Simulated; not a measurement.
# V_O (+2) in a 54-atom cell of CaO (Fm-3m), part 2 of 2

Wanted: the geometry of V_O at charge +2 in CaO (Fm-3m), and the states that it brings. We take a cell of 54 host atoms with 1 O taken out.

Plane-wave PAW DFT, r2SCAN; relaxation and single points of a defect supercell at fixed charge in a uniform background.

So far: The structure; Relaxation, r2SCAN.

## 3. Single point

Level of this step: plane-wave PAW DFT, r2SCAN; single point of a charged defect supercell on the structure relaxed with r2SCAN; PAW set soft_1.

Defect states can disperse in a cell of this size, so the energy is taken again at a 2×2×2 shifted mesh, on the relaxed structure. This run also reports how far each state near the gap is spread.

The sampling is now a 2×2×2 shifted mesh.

qp2.point/input.yaml

```yaml
crystal:
  checkpoint: "../qp2.relax.run"
  host: checkpoint
total_charge: 2
basis:
  ecutwfc: 500
  xc_grid: 2
hamiltonian:
  xc: r2scan
  pseudopotentials: { kind: paw, paw: { folder: soft_1 } }
kpoints:
  mp_grid: { grid: [2, 2, 2], shift: [0.5, 0.5, 0.5] }
scf:
  occupations: { method: fermi_dirac, width: 0.01 }
  max_iter: 60
output:
  forces: true
  eigenvalues: true
  charged_corrections:
    epsilon: 3.85
    static_epsilon: 16.67
    defect_position: [0.5, 0.5, 0.5]
  eigenstates: { localisation: true }
  populations: true
  band_densities: [{ bands: [v1, v1] }, { bands: [c1, c1] }]
  write_density: true
  write_potential: true
  volumetric_format: npy
  elf: true
checkpoint:
  read: "../qp2.relax.run"
  write: "../qp2.point.run"
  compress: false
  write_wavefunctions: false
  write_every: 100000
```

Launch:

```
dft run input.yaml --threads 4 --pin off --max-ram 15073MiB --backend cpu --events-out ev --progress --plain --runs-dir out
```

Numbers of over 12 decimals in the logs are rounded to 6 here.

Output:

```text
[...]
crystal.checkpoint: the structure is that of <dir>, a `relax` run, at its step 5: its result, under r2scan at a charge of 2 e; 53 atoms read, 0 with a starting moment; crystal.structure_sha256 for this input is
[...]
Crystal: 53 atoms, lattice volume = 778.345 Å³
Basis set: ecut = 500 eV, 19795 PW (Γ), exchange–correlation on 160×160×160 points (8 copies of the dense FFT grid, shifted against one another)
Bands: 265, of which v1, the nominal top of the filled ones, is band 212 counted from 1 (211 counted from 0)
Symmetry: 1 space group operations
[...]
k-points: 4 of 8 (time reversal used)
[...]
SCF iter   6: F=-64085.958291 eV  HF=-64085.958291 eV  |F-HF|=8.48e-9  |Δ(HF+E_count)|=   2.81e-7  Δρ=2.35e-6  dr2=4.59e-8  dr2_τ=3.77e-9  ethr=2.36e-11  ⟨swp⟩=19.8  Hψ=8719  notcnv=0
SCF 1 converged in 6 iterations: F = -64085.958291 eV  dr2 = 4.59e-8
[...]
SCF converged after 6 iterations
Free energy (F): -64085.958291 eV
[...]
Internal energy: -64085.958291 eV  (E = F + TS)
E sigma→0 (E₀):  -64085.958291 eV
Fermi energy:    8.120634 eV
[...]
--- Forces (eV/Å), atoms counted from 1 ---
  atom   1  Ca    -0.00016603    -0.00036139    -0.00085035
  atom   2  O      0.00159300     0.00233160     0.00208214
  [... 21 atoms left out ...]
  atom  24  O      0.00062074     0.00526662    -0.00325637
  [... 3 atoms left out ...]
  atom  28  Ca    -0.00059713    -0.00286295     0.02440159
  atom  29  O      0.00494504     0.00565388    -0.00017864
  [... 2 atoms left out ...]
  atom  32  Ca    -0.00190786     0.02758410    -0.00217684
  atom  33  O      0.00615125    -0.00038145     0.00552528
  atom  34  Ca    -0.02552454     0.00215612     0.00179205
  [... 9 atoms left out ...]
  atom  44  Ca     0.02607591    -0.00242212    -0.00233978
  atom  45  O     -0.00132283     0.00530926     0.00574411
  atom  46  Ca     0.00275501    -0.02518984     0.00092042
  [... 3 atoms left out ...]
  atom  50  Ca     0.00188521     0.00224629    -0.02417534
  [... 3 atoms left out ...]
  max |Σ_I F_I| component: 1.13e-2 eV/Å
--- Charged-cell corrections in eV (Makov–Payne, q = +2.000 e, ε = 3.850 of the electrons, 16.670 with the ions) ---
[...]
E_corr1          = +2.348749  (monopole, q²α_M/2εL)
  F Makov-Payne    = n/a  (the rows are of the electrons' constant alone; dft place-levels tells what screens the charge)
[...]
--- Band table (eV) ---
[...]
[... further k-points left out ...]
--- Löwdin populations: 53 sites ---
  site symbol       q [e]
     0     Ca      8.3290
     1      O      7.3548
  [... 21 atoms left out ...]
    23      O      7.3499
  [... 3 atoms left out ...]
    27     Ca      8.3360
    28      O      7.3498
  [... 2 atoms left out ...]
    31     Ca      8.3360
    32      O      7.3499
    33     Ca      8.3360
  [... 9 atoms left out ...]
    43     Ca      8.3360
    44      O      7.3498
    45     Ca      8.3360
  [... 3 atoms left out ...]
    49     Ca      8.3360
  [... 3 atoms left out ...]
  spilling = 0.018159 (of n_electrons = 424.000000)
--- Band densities, each state counted as filled ---
  window                                       electrons  max residual (eV)  cut levels
  bands: [v1, v1]                               2.000000             1.5e-9           1
  bands: [c1, c1]                               2.000000             1.2e-4           0
```

Elapsed: 79 s, on 4 threads of Arm Neoverse V2, shared host; peak memory 4.8 GiB.

Reading the cycles: dr2 is the Hartree energy of the density residual (eV), the measure of convergence; HF is the Harris–Foulkes estimate of the energy, which meets the free energy F at convergence.

Under r2SCAN at a 2×2×2 shifted mesh the largest force component on this structure is 0.03 eV/Å.

States next to the filling edge at the first k-point, on the run's own zero (eigenstates.tsv). The participation number counts the atoms that a state is spread over, of 53; bands count from 0.

| spin | band | energy (eV) | occupation | participation | largest share on | share |
| --- | --- | --- | --- | --- | --- | --- |
| both | 206 | 6.607 | 2.00 | 18.1 | O53 | 0.10 |
| both | 207 | 6.608 | 2.00 | 18.1 | O53 | 0.10 |
| both | 208 | 6.619 | 2.00 | 18.4 | O4 | 0.08 |
| both | 209 | 6.708 | 2.00 | 20.9 | O53 | 0.07 |
| both | 210 | 6.845 | 2.00 | 21.6 | O8 | 0.07 |
| both | 211 | 6.845 | 2.00 | 21.6 | O20 | 0.07 |
| both | 212 | 9.390 | 0.00 | 9.9 | Ca28 | 0.13 |
| both | 213 | 11.579 | 0.00 | 44.5 | Ca23 | 0.03 |
| both | 214 | 11.579 | 0.00 | 44.5 | Ca30 | 0.03 |
| both | 215 | 11.598 | 0.00 | 41.0 | Ca1 | 0.04 |
| both | 216 | 12.008 | 0.00 | 42.9 | Ca11 | 0.04 |

Under r2SCAN at the first k-point of a 2×2×2 shifted mesh, the highest filled state is spread over 22 of 53 atoms, and the lowest empty one, 2.54 eV above it, is spread over 10 of 53 atoms.

Löwdin populations of the atoms near the centre, and their excess over far atoms of the same element, which can also hold differences between inequivalent host sites (the log counts sites from 0):

| atom | distance from the centre (Å) | electrons | excess |
| --- | --- | --- | --- |
| Ca46 | 2.63 | 8.336 | -0.003 |
| Ca34 | 2.64 | 8.336 | -0.003 |
| Ca50 | 2.64 | 8.336 | -0.003 |
| Ca28 | 2.65 | 8.336 | -0.003 |
| Ca44 | 2.65 | 8.336 | -0.003 |
| Ca32 | 2.65 | 8.336 | -0.003 |
| O29 | 3.37 | 7.350 | -0.004 |
| O45 | 3.38 | 7.350 | -0.004 |

Smooth density of the highest filled band in the ac plane at fractional y = 0.500, through the centre, with atoms of O within 0.45 Å of it.

Ten steps, logarithmic in the rise over the least value, from '0' (0.00 Å⁻³) to '9' (0.12 Å⁻³), each cell a mean:
```
00000000000111000000122200000
01122100001233100001245520000
01245421001357510000257862000
00257752000257863100136997410
00136763100013687310012599741
00012443200000266420000257642
00000122100000023320000023432
00000000000000001100000001111
01121000000000000000111100000
02344200000000000000234410000
01467410000000000000146741000
00258741000000000000025874100
00003885200000000000000388520
00001565310000000000000156531
00000133210000000000000013321
00000001100000000000000001100
12221000000121000000011100000
13454200001344200000123321000
13688520001357610000124653100
01479963100147874200024785310
00136996310012587410012576410
00002676310000155420000234310
00001244310000012210000011110
00000011100000000000000000000
```
Columns run along a (10.3 Å), rows up along c (10.3 Å). Atoms in or near the plane, at fractional coordinates: O at (0.17, 0.17), O at (0.17, 0.50), O at (0.17, 0.83), O at (0.50, 0.17), O at (0.50, 0.83), O at (0.83, 0.17), O at (0.83, 0.50), O at (0.83, 0.83).

Smooth density of the lowest empty band in the ac plane at fractional y = 0.500, through the centre, with atoms of O within 0.45 Å of it.

Ten steps, logarithmic in the rise over the least value, from '_' (0.00 Å⁻³) to '@' (0.13 Å⁻³), each cell a mean:
```
........________________..........______________________..
..::::::::______________..::::::..________________________
__..--====..______________--++--::..______________________
____..==++++--..________..--**++::..____________..________
________::****--________..==##**::________________________
__________==++--__..::::....==++--________________________
________________..--==++====::..__________________________
______________::==++**####****==--..______________________
____________..--++**##%%%%%%%%##**==::____________________
....__________::++**%%%%@@@@@@%%##**==::________....______
....::::::==::..==**%%@@@@@@@@@@@@%%**==....--::::::::....
..::--++++##**::--++##%%@@@@@@@@@@%%##**--..++##++++--::..
....::--====**--..==**%%@@@@@@@@@@@@%%##++::::**++==--::..
..........__..::__::==**%%%%@@@@@@@@%%##**--....::__......
____________________::==**##%%%%@@%%%%##**==::____________
______________________::==++**########**++--..____________
__________________________::==++******++==::______________
________________________..::....--------..__::::__________
________________________..==**==..__....__..++**==________
________....______________--****--________..==**++--..____
________________________..--++==..____________..++++--..__
________________________..::--==::______________::==--::..
..______________________....::::::..______________..::::..
....____________________............________________......
```
Columns run along a (10.3 Å), rows up along c (10.3 Å). Atoms in or near the plane, at fractional coordinates: O at (0.17, 0.17), O at (0.17, 0.50), O at (0.17, 0.83), O at (0.50, 0.17), O at (0.50, 0.83), O at (0.83, 0.17), O at (0.83, 0.50), O at (0.83, 0.83).

Valence density in the ac plane at fractional y = 0.500, through the centre, with atoms of O within 0.45 Å of it. It is the smooth field of the valence electrons, not physical close to the nuclei.

Ten steps, logarithmic in the rise over the least value, from '0' (0.0 e/Å³) to '9' (7.4 e/Å³), each cell a mean:
```
11221111111122111111122211111
12344321111344421111234542111
12467642112357753111246875311
12479974211368986311246998521
11358986311247997421125798642
11135775321124676421112466542
11112333211011233321111123321
11111111110000111111111111111
11222111000000000111122211111
12344321000000000001234432111
12478752100000000001247875211
12479975210000000000247997521
11258986310000000000125898631
11124665321000000000012466532
11112333211000000000001233321
11111111111111000000111111111
11222111111222210001122211111
12444321111345431101245542111
13578742111368864211247875311
12479974211358996311247998521
11358985311136897421125798631
11135665311113566421112466532
11112333211111233221111123321
11111111111111111111111111111
```
Columns run along a (10.3 Å), rows up along c (10.3 Å). Atoms in or near the plane, at fractional coordinates: O at (0.17, 0.17), O at (0.17, 0.50), O at (0.17, 0.83), O at (0.50, 0.17), O at (0.50, 0.83), O at (0.83, 0.17), O at (0.83, 0.50), O at (0.83, 0.83).

From the caveats of place-levels on the r2SCAN run of this state at a 2×2×2 shifted mesh, each cut to its opening words:

- charge +2: its alignment with the host at atomic sites is doubtful: the cell is too small to show whether the defect's potential has decayed: take a larger one

## 4. Results

```
charge                                                                 : +2
total moment                                                           : none, the run has no spin polarisation
energy gained in the first finished relaxation of this state as set up : 2.60 eV, from the randomly displaced start
largest displacement from the ideal sites                              : 0.21 Å
atoms nearest to the centre                                            : Ca 2.63, Ca 2.64, Ca 2.64, Ca 2.65, Ca 2.65, Ca 2.65 Å
correction by place-levels, image charge and alignment (r2SCAN)        : 0.42 eV
highest filled state at the first k-point                              : spread over 22 of 53 atoms
lowest empty state at the first k-point                                : 2.54 eV above it, spread over 10 of 53 atoms
```

At charge +2 the cell relaxes by 2.60 eV from its start (a figure that depends in part on that start) in its first finished relaxation; after the last one (r2SCAN) atoms stand up to 0.21 Å from the ideal sites; at the first k-point the highest filled state is spread over 22 of 53 atoms and the lowest empty one lies 2.54 eV above it. place-levels (r2SCAN) holds charge +2 at 0 μB, and puts (+2/+1) at 1.54 eV above the valence top, with a gap of 4.20 eV. The energy fell by 2.601 eV from the randomly displaced start; against the sites as typed, Ca46 ends farthest off, by 0.21 Å, once the mean shift is taken out. Against a neutral run at the same places, place-levels reads the difference in charge as narrow (0.78 Å where it is widest against the cell, wide from 1.46 Å); the carrier so read can be that of either run. Keep in mind: r2SCAN makes the gap too small and tends to spread out bound carriers.

[Logs are printed without paths, hosts, clocks, repeated set-up lines and the standing remarks that a program may print on its own settings, such as how far it seeks lower states.]

[Hosts, paths, dates, database ids (printed as entryN), source tags and the programs' standing remarks are cut or masked in the printed files.]

[A defect's name tells the site on which it was built; relaxed atoms can leave that site.]

[For some hosts the program warned that the k-mesh of the response run may be too coarse for force constants and the static dielectric constant; such warnings are not shown here.]
